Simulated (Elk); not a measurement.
## Does RbCrBr3 carry moments in Elk?

Aim: find out whether RbCrBr3 carries moments when they start parallel, and what they gain.

Program: Elk 11.2.3 (patched build). Level of theory: PBE with U = 4.40 eV, J = 0.90 eV on Cr d; all-electron APW+lo, Dirac cores, scalar-relativistic bands. Results are calculated unless marked as measured.

## (1) The structure

Symmetry: P4/mmm, No. 123, tetragonal system. Conventional cell: a = 4.565 Å, b = 4.565 Å, c = 5.130 Å, α = 90.00°, β = 90.00°, γ = 90.00°. Rb has 12 Br at 3.23 to 3.43 Å nearest. Nearest to Cr lie 6 Br at 2.28 to 2.57 Å. Nearest to Br lie 2 Cr at 2.57 Å and 4 Rb at 3.23 Å. Br has 2 Cr at 2.28 Å and 4 Rb at 3.43 Å nearest. invented: KCrF3 (P4/mmm) with Br for F, Rb for K. Farther neighbours and most contacts between anions are not listed.

Coordinates:

```cif
data_structure
_symmetry_space_group_name_H-M 'P 1'
_symmetry_Int_Tables_number 1
_cell_length_a 4.5650
_cell_length_b 4.5650
_cell_length_c 5.1305
_cell_angle_alpha 90.000
_cell_angle_beta 90.000
_cell_angle_gamma 90.000
_cell_volume 106.92
loop_
_atom_site_label
_atom_site_type_symbol
_atom_site_fract_x
_atom_site_fract_y
_atom_site_fract_z
_atom_site_occupancy
Rb1 Rb 0.50000 0.50000 0.50000 1
Cr2 Cr 0.00000 0.00000 0.00000 1
Br3 Br 0.00000 0.00000 0.50000 1
Br4 Br 0.00000 0.50000 0.00000 1
Br5 Br 0.50000 0.00000 0.00000 1
```

The cell is a made-up one and need not be a known phase.

## (2) Run 1 (ferro +)

The parallel start comes first: it fits the smallest cell, keeps the most symmetry and shows whether parallel moments form. A Hubbard U of customary size acts on the open shell; it was not fitted to this crystal.

Moments are seeded by fields in the spheres (the last three columns under atoms), set against the wanted direction and reduced each loop.

elk.in

```
tasks
  0

xctype
  20

rgkmax
  7.0

nempty
  12

swidth
  0.005

reducebf
  0.6

epsengy
  1e-05

maxscl
  100

lmaxi
  2

mixtype
  3

mixsdb
  8

spinpol
  .true.

sppath
  './'

avec
  8.62668290687 0.00000000000 0.00000000000
  0.00000000000 8.62668290687 0.00000000000
  0.00000000000 0.00000000000 9.69516807280

atoms
  3
  'Rb.in'
  1
  0.5000000000 0.5000000000 0.5000000000   0.000000 0.000000 0.000000
  'Cr.in'
  1
  0.0000000000 0.0000000000 0.0000000000   0.000000 0.000000 -0.225000
  'Br.in'
  3
  0.0000000000 0.0000000000 0.5000000000   0.000000 0.000000 0.000000
  0.0000000000 0.5000000000 0.0000000000   0.000000 0.000000 0.000000
  0.5000000000 0.0000000000 0.0000000000   0.000000 0.000000 0.000000

ngridk
  4 4 4

dft+u
  1 1
  2 2 0.161697 0.033074
```

Command:

```bash
$ OMP_NUM_THREADS=4 elk
```

Numbers of over 12 decimals in the logs are rounded to 6 here.

What it wrote:

```text
Warning(gndstate): core states of species 3 leak from the muffin-tin :   0.1550193008E-03
Warning(gndstate): forces or DFT+U at lmaxo under 8 : 6
  [figures from our tests cut]: type lmaxo 8 and lmaxapw 10

--- INFO.OUT ---
┌─────────────────────────┐
│ Elk code version 11.2.3 │
└─────────────────────────┘

All units are atomic (Hartree, Bohr, etc.)

┌─────────────────────────────────────────────────┐
│ Ground-state run starting from atomic densities │
└─────────────────────────────────────────────────┘

Lattice vectors :
   8.626682907       0.000000000       0.000000000
   0.000000000       8.626682907       0.000000000
   0.000000000       0.000000000       9.695168073

Reciprocal lattice vectors :
  0.7283431390       0.000000000       0.000000000
   0.000000000      0.7283431390       0.000000000
   0.000000000       0.000000000      0.6480738921

Unit cell volume      :    721.5110920
Brillouin zone volume :   0.3437926543

Muffin-tin inner radius fraction :   0.1000000000E-01

Nuclei treated as point charges

Species : 1 (Rb)
 parameters loaded from : Rb.in
 name : rubidium
 nuclear charge    :   -37.00000000
 electronic charge :    37.00000000
 atomic mass :    155798.2686
 muffin-tin radius :    2.600000000
 number of radial points in muffin-tin :   1193
 inner part over the whole radius :   0.9947532429E-02
 number on inner part of muffin-tin    :    847
 approximate nuclear radius :   0.7999050501E-04
 number of mesh points to nuclear radius :    413
 atomic positions (lattice), magnetic fields (Cartesian) :
  1 :   0.00000000  0.00000000  0.00000000    0.00000000  0.00000000  0.00000000

Species : 2 (Cr)
 parameters loaded from : Cr.in
 name : chromium
 nuclear charge    :   -24.00000000
 electronic charge :    24.00000000
 atomic mass :    94783.09202
 muffin-tin radius :    2.131670727
 number of radial points in muffin-tin :    993
 inner part over the whole radius :   0.9896835194E-02
 number on inner part of muffin-tin    :    697
 approximate nuclear radius :   0.6987106690E-04
 number of mesh points to nuclear radius :    331
 atomic positions (lattice), magnetic fields (Cartesian) :
  1 :   0.50000000  0.50000000  0.50000000    0.00000000  0.00000000 -0.22500000

Species : 3 (Br)
 parameters loaded from : Br.in
 name : bromine
 nuclear charge    :   -35.00000000
 electronic charge :    35.00000000
 atomic mass :    145656.0816
 muffin-tin radius :    2.131670727
 number of radial points in muffin-tin :    993
 inner part over the whole radius :   0.9964795902E-02
 number on inner part of muffin-tin    :    701
 approximate nuclear radius :   0.7858070945E-04
 number of mesh points to nuclear radius :    346
 atomic positions (lattice), magnetic fields (Cartesian) :
  1 :   0.50000000  0.50000000  0.00000000    0.00000000  0.00000000  0.00000000
  2 :   0.50000000  0.00000000  0.50000000    0.00000000  0.00000000  0.00000000
  3 :   0.00000000  0.50000000  0.50000000    0.00000000  0.00000000  0.00000000

Total number of atoms per unit cell :    5
Total muffin-tin volume :    235.9186057
 ratio of muffin-tin to unit cell volume :   0.3269784877

Spin treatment :
 spin-polarised
 global magnetic field (Cartesian) :    0.000000000       0.000000000       0.000000000
 collinear magnetisation in z-direction

Number of Bravais lattice symmetries :   16
Number of crystal symmetries         :   16
Crystal has inversion symmetry
Real symmetric eigensolver will be used

k-point grid :      4     4     4
k-point offset :    0.000000000       0.000000000       0.000000000
k-point set is reduced with full crystal symmetry group
Total number of k-points :       18

Muffin-tin radius times maximum |G+k| :    7.000000000
 using average radius
Maximum |G+k| for APW functions       :    3.145591574
Maximum (1/2)|G+k|²                   :    4.947373176
Maximum |G| for potential and density :    12.00000000
Constant for pseudocharge density :    8
 order of it for each species :   15  15  15
 order of it for pair densities of each species (exact exchange by exxq0 0: 15) :   13   9   9
Radial integration step length :    1

G-vector grid sizes :     35    35    40
Number of G-vectors :    21049

Maximum angular momentum used for
 APW functions            :    8
 outer part of muffin-tin :    6
 inner part of muffin-tin :    2

Total nuclear charge    :   -166.0000000
Total core charge       :    92.00000000
Total valence charge    :    74.00000000
Total excess charge     :    0.000000000
Total electronic charge :    166.0000000

Effective Wigner radius, rₛ :    1.012392156

Number of empty states         :     60
Total number of valence states :    196
Total number of core states    :     92

Third-order local-orbitals added for an l without core states : T
Total number of local-orbitals :     91

Exchange-correlation functional :     20     0     0
 Perdew-Burke-Ernzerhof, Phys. Rev. Lett. 77, 3865 (1996)
 gradient requirement :    1
 generalised gradient approximation (GGA)

DFT+U calculation
 fully localised limit (FLL)
 see Phys. Rev. B 52, R5467 (1995)
 species : 2 (Cr), l = 2, U =   0.16169700, J =   0.03307400

Smearing type :    3
 Fermi-Dirac
Smearing width :   0.5000000000E-02
Effective electronic temperature (K) :    1578.875124

Mixing type :    3
 Broyden mixing, J. Phys. A: Math. Gen. 17, L317 (1984)

Kohn-Sham potential initialised from atomic data

┌──────────────────────────────┐
│ Self-consistent loop started │
└──────────────────────────────┘

┌─────────────────┐
│ Loop number : 1 │
└─────────────────┘

Energies :
 Fermi                       :     0.187995
 sum of occupied eigenvalues :     -6909.5203191891
 electron kinetic            :      12145.570947646
 core electron kinetic       :      11299.798897953
 Coulomb                     :     -23572.731418261
 Coulomb potential           :     -18485.061185837
 nuclear-nuclear             :     -1483.1073146136
 electron-nuclear            :     -25722.370493157
 Hartree                     :      3632.7463895105
 Madelung                    :     -14330.200825342
 xc potential                :     -569.91972077697
 xc effective B-field        :    -0.125116
 external B-field            :      0.000000
 exchange                    :     -418.57082364656
 correlation                 :     -8.122266
 DFT+U                       :     0.127083
 electron entropic           :    -0.54299934515909E-02
 total energy                :     -11853.731907494
 (external B-field energy excluded from total)

Density of states at Fermi energy :    65.16262879
 (states/Hartree/unit cell)

Estimated indirect band gap :   0.2770695287E-02
 from k-point 18 to k-point 9
Estimated direct band gap   :   0.5397349643E-02
 at k-point 3
[...]
total moment                :    3.071994290

┌─────────────────┐
│ Loop number : 2 │
└─────────────────┘

Energies :
 Fermi                       :     0.203337
 sum of occupied eigenvalues :     -6909.4165444422
 electron kinetic            :      12141.369319244
 core electron kinetic       :      11296.682297642
 Coulomb                     :     -23573.360527833
 Coulomb potential           :     -18484.563561128
 nuclear-nuclear             :     -1483.1073146136
 electron-nuclear            :     -25724.134380673
 Hartree                     :      3633.8811674539
 Madelung                    :     -14331.078747269
 xc potential                :     -565.99828205971
 xc effective B-field        :    -0.176304
 external B-field            :      0.000000
 exchange                    :     -418.66591545800
 correlation                 :     -8.117777
 DFT+U                       :     0.146918
 electron entropic           :    -0.22607918874638E-02
 total energy                :     -11858.630244011
 (external B-field energy excluded from total)

Density of states at Fermi energy :    25.21523937
 (states/Hartree/unit cell)

Estimated indirect band gap :   0.6099141607E-02
 from k-point 3 to k-point 13
Estimated direct band gap   :   0.1606807257E-01
 at k-point 7

Charges :
 core                        :    92.00000000
 valence                     :    74.00000000
 interstitial                :    10.03965035
 muffin-tins (core leakage)
  species : 1 (Rb)
   atom 1                    :    35.41247843     (  0.9329714444E-04)
  species : 2 (Cr)
   atom 1                    :    21.91668553     ( -0.2161579182E-06)
  species : 3 (Br)
   atom 1                    :    32.80550998     (  0.1533103970E-03)
   atom 2                    :    32.91283785     (  0.1545589562E-03)
   atom 3                    :    32.91283785     (  0.1545589562E-03)
 total in muffin-tins        :    155.9603496
 total calculated charge     :    165.9992419
 total charge                :    166.0000000
 error                       :   0.7580763589E-03

Moments :
 interstitial                :   0.5214364486
 muffin-tins
  species : 1 (Rb)
   atom 1                    :   0.6399157335E-02
  species : 2 (Cr)
   atom 1                    :    2.858240314
  species : 3 (Br)
   atom 1                    :   0.3036878271E-01
   atom 2                    :   0.6376647575E-01
   atom 3                    :   0.6376647575E-01
 total in muffin-tins        :    3.022541205
 total moment                :    3.543977654

RMS change in Kohn-Sham potential (target) :    2.464709837     (  0.1000000000E-05)
Absolute change in total energy (target)   :    4.898336517     (  0.1000000000E-04)

[... loops 3 to 20 left out ...]

┌──────────────────┐
│ Loop number : 21 │
└──────────────────┘

Energies :
 Fermi                       :     0.287310
 sum of occupied eigenvalues :     -6887.4407219016
 electron kinetic            :      12148.998350710
 core electron kinetic       :      11298.286798119
 Coulomb                     :     -23574.397576275
 Coulomb potential           :     -18480.622002840
 nuclear-nuclear             :     -1483.1073146136
 electron-nuclear            :     -25729.991664080
 Hartree                     :      3638.7014024184
 Madelung                    :     -14334.086574855
 xc potential                :     -555.57063680587
 xc effective B-field        :    -0.246433
 external B-field            :      0.000000
 exchange                    :     -418.99349349634
 correlation                 :     -8.113157
 DFT+U                       :     0.185647
 electron entropic           :    -0.99563124493848E-03
 total energy                :     -11852.321225261
 (external B-field energy excluded from total)

Density of states at Fermi energy :    11.32513955
 (states/Hartree/unit cell)

Estimated indirect band gap :   0.1083250104E-01
 from k-point 2 to k-point 3
Estimated direct band gap   :   0.4255332054E-01
 at k-point 8

Charges :
 core                        :    92.00000000
 valence                     :    74.00000000
 interstitial                :    9.728857609
 muffin-tins (core leakage)
  species : 1 (Rb)
   atom 1                    :    35.45533684     (  0.9339431496E-04)
  species : 2 (Cr)
   atom 1                    :    22.31642623     ( -0.2161684165E-06)
  species : 3 (Br)
   atom 1                    :    32.77815034     (  0.1537389307E-03)
   atom 2                    :    32.86061449     (  0.1550192990E-03)
   atom 3                    :    32.86061449     (  0.1550192990E-03)
 total in muffin-tins        :    156.2711424
 total calculated charge     :    165.9992990
 total charge                :    166.0000000
 error                       :   0.7010179316E-03

Moments :
 interstitial                :   0.5125643723
 muffin-tins
  species : 1 (Rb)
   atom 1                    :   0.3997163776E-02
  species : 2 (Cr)
   atom 1                    :    3.418288184
  species : 3 (Br)
   atom 1                    :   0.1289574011E-01
   atom 2                    :   0.2588311521E-01
   atom 3                    :   0.2588311521E-01
 total in muffin-tins        :    3.486947318
 total moment                :    3.999511691

RMS change in Kohn-Sham potential (target) :   0.4295993974E-06 (  0.1000000000E-05)
Absolute change in total energy (target)   :   0.7863753126E-05 (  0.1000000000E-04)

Convergence targets achieved

┌──────────────────┐
│ Loop number : 22 │
└──────────────────┘

Energies :
 Fermi                       :     0.287310
 sum of occupied eigenvalues :     -6887.4407277575
 electron kinetic            :      12148.998345112
 core electron kinetic       :      11298.286795057
 Coulomb                     :     -23574.397575876
 Coulomb potential           :     -18480.621995771
 nuclear-nuclear             :     -1483.1073146136
 electron-nuclear            :     -25729.991670560
 Hartree                     :      3638.7014092970
 Madelung                    :     -14334.086577991
 xc potential                :     -555.57064445518
 xc effective B-field        :    -0.246432
 external B-field            :      0.000000
 exchange                    :     -418.99349397645
 correlation                 :     -8.113157
 DFT+U                       :     0.185647
 electron entropic           :    -0.99558062871605E-03
 total energy                :     -11852.321230589
 (external B-field energy excluded from total)

Density of states at Fermi energy :    11.32441657
 (states/Hartree/unit cell)

Estimated indirect band gap :   0.1083236384E-01
 from k-point 2 to k-point 3
Estimated direct band gap   :   0.4255395566E-01
 at k-point 8

Charges :
 core                        :    92.00000000
 valence                     :    74.00000000
 interstitial                :    9.728857203
 muffin-tins (core leakage)
  species : 1 (Rb)
   atom 1                    :    35.45533687     (  0.9339431139E-04)
  species : 2 (Cr)
   atom 1                    :    22.31642721     ( -0.2161685337E-06)
  species : 3 (Br)
   atom 1                    :    32.77814892     (  0.1537389543E-03)
   atom 2                    :    32.86061490     (  0.1550193008E-03)
   atom 3                    :    32.86061490     (  0.1550193008E-03)
 total in muffin-tins        :    156.2711428
 total calculated charge     :    165.9992990
 total charge                :    166.0000000
 error                       :   0.7010188364E-03

Moments :
 interstitial                :   0.5125651368
 muffin-tins
  species : 1 (Rb)
   atom 1                    :   0.3997174157E-02
  species : 2 (Cr)
   atom 1                    :    3.418285001
  species : 3 (Br)
   atom 1                    :   0.1289589943E-01
   atom 2                    :   0.2588418990E-01
   atom 3                    :   0.2588418990E-01
 total in muffin-tins        :    3.486946455
 total moment                :    3.999511591

┌──────────────────────────────┐
│ Self-consistent loop stopped │
└──────────────────────────────┘

Warning : core states of species 3 leak from the muffin-tin :   0.1550193008E-03

Warning : forces or DFT+U at lmaxo under 8 : 6

Wrote STATE.OUT
```

It took 3.1 min on 4 threads of Arm Neoverse V2, shared host; peak memory 0.47 GiB; 10 min of CPU time.

Spin moment in the muffin-tin sphere by atom:

```csv
atom,spin moment in the muffin-tin sphere (μB)
Rb1,0.00
Cr2,3.42
Br3,0.01
Br4,0.03
Br5,0.03
```

This step gave:

- density of states at the Fermi level: 0.4162 states/eV/cell
- moment between the spheres: 0.5126 μB
- magnetization: 4.000 μB
- final state: ferromagnetic

After 22 cycles the largest moment stands at 3.42 μB.

(Part 1 of 2 ends here.)

[Logs and program files are shortened in this print: banners, set-up blocks, solver, clock and traceback lines can be left out without a mark of their own.]

[Logs are printed without paths, hosts, clocks, repeated set-up lines and the standing remarks that a program may print on its own settings, such as how far it seeks lower states.]

[Hosts, paths, dates, database ids (printed as entryN), source tags and the programs' standing remarks are cut or masked in the printed files.]

[Where a cell is said to come from a database of computed structures, the database is the Materials Project.]
